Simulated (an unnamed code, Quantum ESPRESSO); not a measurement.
## BP (P6_3mc): third-order response

Aim: Raman and infrared lines of BP (P6_3mc).

Method: DFT LDA, scalar-relativistic, plane waves, PseudoDojo norm-conserving pseudopotentials, in Quantum ESPRESSO 8.0 development, patched.

### 1. Set-up

The structure is hexagonal, space group P6_3mc (No. 186). The conventional cell has a = 3.188 Å, b = 3.188 Å, c = 5.290 Å, α = 90.00°, β = 90.00°, γ = 120.00°. Nearest to B lie 4 P at 1.96 to 1.98 Å. P has 4 B at 1.96 to 1.98 Å nearest. Farther neighbours are not listed.

As a file:

```
B P
1.0
     3.18832    0.00000    0.00000
    -1.59416    2.76116    0.00000
     0.00000    0.00000    5.29007
B P
2 2
Direct
  0.66667 0.33333 0.50041
  0.33333 0.66667 0.00041
  0.66667 0.33333 0.87459
  0.33333 0.66667 0.37459
```

### 2. A probe with smearing

Before anything dear is run, a loose run with smearing shows whether this is a metal and how far the cell is from rest.

probe.in

```
&CONTROL
  calculation = 'scf'
  prefix      = 'x'
  outdir      = './tmp'
  pseudo_dir  = './pseudo'
  tprnfor     = .true.
  tstress     = .true.
  verbosity   = 'high'
/
&SYSTEM
  ibrav       = 4
  celldm(1)   = 6.02504336
  celldm(3)   = 1.65920634
  nat         = 4
  ntyp        = 2
  ecutwfc     = 68.0
  occupations = 'smearing'
  smearing    = 'gaussian'
  degauss     = 0.01
/
&ELECTRONS
  conv_thr         = 1.0d-07
  mixing_beta      = 0.7
  electron_maxstep = 100
/
ATOMIC_SPECIES
 B      10.8100  B.upf
 P      30.9738  P.upf
ATOMIC_POSITIONS crystal
 B      0.666666670   0.333333330   0.500407340
 B      0.333333330   0.666666670   0.000407340
 P      0.666666670   0.333333330   0.874592660
 P      0.333333330   0.666666670   0.374592660
K_POINTS automatic
 6 6 4 0 0 0
```

Command:

```sh
$ OMP_NUM_THREADS=1 mpirun -n 8 pw.x -nk 8 -in probe.in > probe.out
```

Log:

```text
[banners, grids, parts of the stress and lines that vanish by symmetry left out]
Program PWSCF v.8.0dev
     bravais-lattice index     =            4
     lattice parameter (alat)  =       6.0250  a.u.
[...]
kinetic-energy cutoff     =      68.0000  Ry
     charge density cutoff     =     272.0000  Ry
     scf convergence threshold =      1.0E-07
[...]
Exchange-correlation= SLA-PW-NOGX-NOGC
                           (   1   4   0   0   0   0   0)
[...]
12 Sym. Ops. (no inversion) found ( 6 have fractional translation)
[...]
(     0          1          0      )
                  (     0          0          1      )
[...]
(  0.0000000  1.0000000  0.0000000 )
                  (  0.0000000  0.0000000  1.0000000 )
[...]
(     0         -1          0      )       (  0.0000000 )
[...]
number of k points=    21  Gaussian smearing, width (Ry)=  0.0100
[...]
c_bands: 1 eigenvalues not converged on the other pools
[...]
c_bands: 1 eigenvalues not converged on the other pools
[...]
End of self-consistent calculation
[...]
the Fermi energy is     9.8358 ev
!    total energy              =     -39.77775977 Ry
[...]
convergence has been achieved in   6 iterations
[...]
atom    1 type  1   force =    -0.00000000   -0.00000000   -0.00080625
     atom    2 type  1   force =     0.00000000    0.00000000   -0.00080625
     atom    3 type  2   force =     0.00000000    0.00000000    0.00080625
     atom    4 type  2   force =     0.00000000    0.00000000    0.00080625
[...]
Total force =     0.001613     Total SCF correction =     0.000003
[...]
total   stress  (Ry/bohr**3)                   (kbar)     P=      -50.99
[...]
XML data file, charge density, pseudopotentials, collected wavefunctions

   JOB DONE.
```

Elapsed: 2.1 s, on 8 MPI ranks of Arm Neoverse V2, shared host; 16 s of CPU time.

Numbers from this step:

- volume per atom: 11.64 Å³
- pressure: -5.100 GPa
- gap on the k-mesh: 0.9253 eV

A gap of 0.93 eV opens on this mesh, so the crystal is taken as an insulator; the start stands at -5.1 GPa.

### 3. Relaxing the cell and atoms

Frequencies change by per cents with a per cent of volume, so the structure is first brought to rest at this level of theory.

relax.in

```
&CONTROL
  calculation   = 'vc-relax'
  prefix        = 'x'
  outdir        = './tmp'
  pseudo_dir    = './pseudo'
  tprnfor       = .true.
  tstress       = .true.
  forc_conv_thr = 2.0d-05
  etot_conv_thr = 1.0d-07
  nstep         = 40
/
&SYSTEM
  ibrav       = 4
  celldm(1)   = 6.02504336
  celldm(3)   = 1.65920634
  nat         = 4
  ntyp        = 2
  ecutwfc     = 68.0
  occupations = 'fixed'
  nbnd        = 10
/
&ELECTRONS
  conv_thr         = 1.0d-11
  mixing_beta      = 0.7
  electron_maxstep = 100
/
&IONS
/
&CELL
  press_conv_thr = 0.2
/
ATOMIC_SPECIES
 B      10.8100  B.upf
 P      30.9738  P.upf
ATOMIC_POSITIONS crystal
 B      0.666666670   0.333333330   0.500407340
 B      0.333333330   0.666666670   0.000407340
 P      0.666666670   0.333333330   0.874592660
 P      0.333333330   0.666666670   0.374592660
K_POINTS automatic
 9 9 4 0 0 0
```

Command:

```sh
$ OMP_NUM_THREADS=1 mpirun -n 8 pw.x -nk 8 -in relax.in > relax.out
```

Log:

```text
[banners, grids, parts of the stress and lines that vanish by symmetry left out]
[banner, memory and clock lines left out]
Program PWSCF v.8.0dev

[...]
kinetic-energy cutoff     =      68.0000  Ry
     charge density cutoff     =     272.0000  Ry
     scf convergence threshold =      1.0E-11
[...]
energy convergence thresh.=      1.0E-07
     force convergence thresh. =      2.0E-05
     press convergence thresh. =      2.0E-01
     Exchange-correlation= SLA-PW-NOGX-NOGC
                           (   1   4   0   0   0   0   0)
[...]
12 Sym. Ops. (no inversion) found ( 6 have fractional translation)
[...]
number of k points=    36
[...]
End of self-consistent calculation
[...]
highest occupied, lowest unoccupied level (ev):     9.3697   10.2976
!    total energy              =     -39.77924752 Ry
[...]
convergence has been achieved in  11 iterations
[...]
atom    1 type  1   force =     0.00000000    0.00000000   -0.00036041
     atom    2 type  1   force =    -0.00000000   -0.00000000   -0.00036041
     atom    3 type  2   force =     0.00000000   -0.00000000    0.00036041
     atom    4 type  2   force =     0.00000000   -0.00000000    0.00036041
     Total force =     0.000721     Total SCF correction =     0.000000
[...]
total   stress  (Ry/bohr**3)                   (kbar)     P=      -51.94
[...]
number of bfgs steps    =   0
[...]
CELL_PARAMETERS (alat=  6.02504336)
[...]
ATOMIC_POSITIONS (crystal)
B                0.6666666700        0.3333333300        0.5003712871
B                0.3333333300        0.6666666700        0.0003712871
P                0.6666666700        0.3333333300        0.8746287129
P                0.3333333300        0.6666666700        0.3746287129
[...]
New effective cutoffs (rho, wfc):  276.51   69.23
[...]
End of self-consistent calculation
[...]
highest occupied, lowest unoccupied level (ev):     9.7439   10.5650
!    total energy              =     -39.78095367 Ry
[...]
convergence has been achieved in   9 iterations
[...]
atom    1 type  1   force =     0.00000000    0.00000000    0.00045505
     atom    2 type  1   force =     0.00000000   -0.00000000    0.00045505
     atom    3 type  2   force =     0.00000000   -0.00000000   -0.00045505
     atom    4 type  2   force =    -0.00000000    0.00000000   -0.00045505
     Total force =     0.000910     Total SCF correction =     0.000000
[...]
total   stress  (Ry/bohr**3)                   (kbar)     P=       -7.98
[...]
number of bfgs steps    =   1
[...]
CELL_PARAMETERS (alat=  6.02504336)
[...]
ATOMIC_POSITIONS (crystal)
[...]
New effective cutoffs (rho, wfc):  277.39   69.45
[...]
End of self-consistent calculation
[...]
highest occupied, lowest unoccupied level (ev):     9.8145   10.6101
!    total energy              =     -39.78099219 Ry
[...]
convergence has been achieved in   9 iterations
[...]
atom    1 type  1   force =    -0.00000000   -0.00000000    0.00015894
     atom    2 type  1   force =     0.00000000    0.00000000    0.00015894
     atom    3 type  2   force =     0.00000000    0.00000000   -0.00015894
     atom    4 type  2   force =     0.00000000    0.00000000   -0.00015894
     Total force =     0.000318     Total SCF correction =     0.000000
[...]
total   stress  (Ry/bohr**3)                   (kbar)     P=        0.35
[...]
number of bfgs steps    =   2
[...]
CELL_PARAMETERS (alat=  6.02504336)
[...]
ATOMIC_POSITIONS (crystal)
[...]
New effective cutoffs (rho, wfc):  277.38   69.43
[...]
End of self-consistent calculation
[...]
highest occupied, lowest unoccupied level (ev):     9.8126   10.6074
!    total energy              =     -39.78099240 Ry
[...]
convergence has been achieved in   6 iterations
[...]
atom    1 type  1   force =     0.00000000    0.00000000    0.00007179
     atom    2 type  1   force =     0.00000000    0.00000000    0.00007179
     atom    3 type  2   force =    -0.00000000   -0.00000000   -0.00007179
     atom    4 type  2   force =    -0.00000000   -0.00000000   -0.00007179
     Total force =     0.000144     Total SCF correction =     0.000000
[...]
total   stress  (Ry/bohr**3)                   (kbar)     P=        0.01
[...]
number of bfgs steps    =   3
[...]
CELL_PARAMETERS (alat=  6.02504336)
[...]
ATOMIC_POSITIONS (crystal)
[...]
New effective cutoffs (rho, wfc):  277.39   69.43
[...]
End of self-consistent calculation
[...]
highest occupied, lowest unoccupied level (ev):     9.8129   10.6065
!    total energy              =     -39.78099243 Ry
[...]
convergence has been achieved in   4 iterations
[...]
atom    1 type  1   force =    -0.00000000    0.00000000    0.00000794
     atom    2 type  1   force =    -0.00000000   -0.00000000    0.00000794
     atom    3 type  2   force =     0.00000000   -0.00000000   -0.00000794
     atom    4 type  2   force =     0.00000000    0.00000000   -0.00000794
     Total force =     0.000016     Total SCF correction =     0.000000
[...]
total   stress  (Ry/bohr**3)                   (kbar)     P=       -0.02
[...]
bfgs converged in   5 scf cycles and   4 bfgs steps
[...]
End of BFGS Geometry Optimization
     Final enthalpy           =     -39.7809924269 Ry
     File ./tmp/x.bfgs deleted, as requested
[...]
CELL_PARAMETERS (alat=  6.02504336)
[...]
ATOMIC_POSITIONS (crystal)
[...]
P                0.6666666700        0.3333333300        0.8745496439
P                0.3333333300        0.6666666700        0.3745496439
[...]
Final scf calculation at the relaxed structure.
[...]
kinetic-energy cutoff     =      68.0000  Ry
     charge density cutoff     =     272.0000  Ry
     scf convergence threshold =      2.0E-13
[...]
press convergence thresh. =      2.0E-01
     Exchange-correlation= SLA-PW-NOGX-NOGC
                           (   1   4   0   0   0   0   0)
[...]
12 Sym. Ops. (no inversion) found ( 6 have fractional translation)
[...]
number of k points=    36
[...]
End of self-consistent calculation
[...]
highest occupied, lowest unoccupied level (ev):     9.8129   10.6066
!    total energy              =     -39.78088825 Ry
[...]
convergence has been achieved in  13 iterations
[...]
atom    1 type  1   force =    -0.00000000    0.00000000    0.00000858
     atom    2 type  1   force =     0.00000000   -0.00000000    0.00000858
     atom    3 type  2   force =     0.00000000    0.00000000   -0.00000858
     atom    4 type  2   force =     0.00000000    0.00000000   -0.00000858
     Total force =     0.000017     Total SCF correction =     0.000000
[...]
total   stress  (Ry/bohr**3)                   (kbar)     P=       -0.31
[...]
XML data file, charge density, pseudopotentials, collected wavefunctions
```

The job ended after 13 s (8 MPI ranks; 1.8 min of CPU time).

Step by step:

```
step  energy less that of the first step (eV)  largest force (eV/Å)  pressure (GPa)  volume (Å³)
   1                                   0.0000                0.0093           -5.19        46.57
   2                                  -0.0232                0.0117           -0.80        45.35
   3                                  -0.0237                0.0041            0.03        45.13
   4                                  -0.0237                0.0018            0.00        45.14
   5                                  -0.0237                0.0002            0.00        45.14
   6                                  -0.0223                0.0002           -0.03        45.14
```

```
conventional cell, symmetrised  before  after  change
                         a (Å)   3.188  3.155  -1.0 %
                         b (Å)   3.188  3.155  -1.0 %
                         c (Å)   5.290  5.236  -1.0 %
              volume (Å³/atom)   11.64  11.29  -3.1 %
```

The relaxed structure:

```xyz
4
Lattice="3.1553 0.0000 0.0000 -1.5777 2.7326 0.0000 0.0000 0.0000 5.2355" Properties=species:S:1:pos:R:3 pbc="T T T"
B     1.5777    0.9109    2.6201
B     0.0000    1.8217    0.0024
P     1.5777    0.9109    4.5787
P     0.0000    1.8217    1.9610
```

The last row of the table of steps is pw.x's closing run on a basis chosen anew for the final cell, so its energy can jump.

Numbers from this step:

```yaml
volume_per_atom: 11.29 Å³
pressure: -0.03133 GPa
gap_on_the_k_mesh: 0.7937 eV
```

The volume changes by -3.1 % from the cell with which this run began.

### 4. Ground state

The response is built on this ground state, so it is converged far tighter than an energy would need. With a gap, occupations are fixed, which also allows the response to an electric field.

scf.in

```
&CONTROL
  calculation = 'scf'
  prefix      = 'x'
  outdir      = './tmp'
  pseudo_dir  = './pseudo'
  tprnfor     = .true.
  tstress     = .true.
/
&SYSTEM
  ibrav       = 4
  celldm(1)   = 5.96271961
  celldm(3)   = 1.65926465
  nat         = 4
  ntyp        = 2
  ecutwfc     = 68.0
  occupations = 'fixed'
  nbnd        = 10
/
&ELECTRONS
  conv_thr         = 1.0d-12
  mixing_beta      = 0.7
  electron_maxstep = 100
/
ATOMIC_SPECIES
 B      10.8100  B.upf
 P      30.9738  P.upf
ATOMIC_POSITIONS crystal
 B      0.666666667   0.333333333   0.500450356
 B      0.333333333   0.666666667   0.000450356
 P      0.666666667   0.333333333   0.874549644
 P      0.333333333   0.666666667   0.374549644
K_POINTS automatic
 9 9 4 0 0 0
```

Command:

```sh
$ OMP_NUM_THREADS=1 mpirun -n 8 pw.x -nk 8 -in scf.in > scf.out
```

Log:

```text
[banners, grids, parts of the stress and lines that vanish by symmetry left out]
[banner, memory and clock lines left out]
Program PWSCF v.8.0dev

[...]
kinetic-energy cutoff     =      68.0000  Ry
     charge density cutoff     =     272.0000  Ry
     scf convergence threshold =      1.0E-12
[...]
Exchange-correlation= SLA-PW-NOGX-NOGC
                           (   1   4   0   0   0   0   0)
[...]
12 Sym. Ops. (no inversion) found ( 6 have fractional translation)
[...]
number of k points=    36
[...]
End of self-consistent calculation
[...]
highest occupied, lowest unoccupied level (ev):     9.8129   10.6066
!    total energy              =     -39.78088825 Ry
[...]
convergence has been achieved in  13 iterations
[...]
atom    1 type  1   force =     0.00000000   -0.00000000    0.00000857
     atom    2 type  1   force =     0.00000000   -0.00000000    0.00000857
     atom    3 type  2   force =    -0.00000000   -0.00000000   -0.00000857
     atom    4 type  2   force =    -0.00000000   -0.00000000   -0.00000857
     Total force =     0.000017     Total SCF correction =     0.000000
[...]
total   stress  (Ry/bohr**3)                   (kbar)     P=       -0.31
[...]
XML data file, charge density, pseudopotentials, collected wavefunctions
```

The job ended after 3.9 s (8 MPI ranks; 31 s of CPU time).

The cell stands at -0.031 GPa, close enough for phonons.

[end of part 1 of 4]

[Host names and launcher messages were left out of these logs when they were recorded.]

[Logs are printed without paths, hosts, clocks, repeated set-up lines and the standing remarks that a program may print on its own settings, such as how far it seeks lower states.]

[Hosts, paths, dates, database ids (printed as entryN), source tags and the programs' standing remarks are cut or masked in the printed files.]
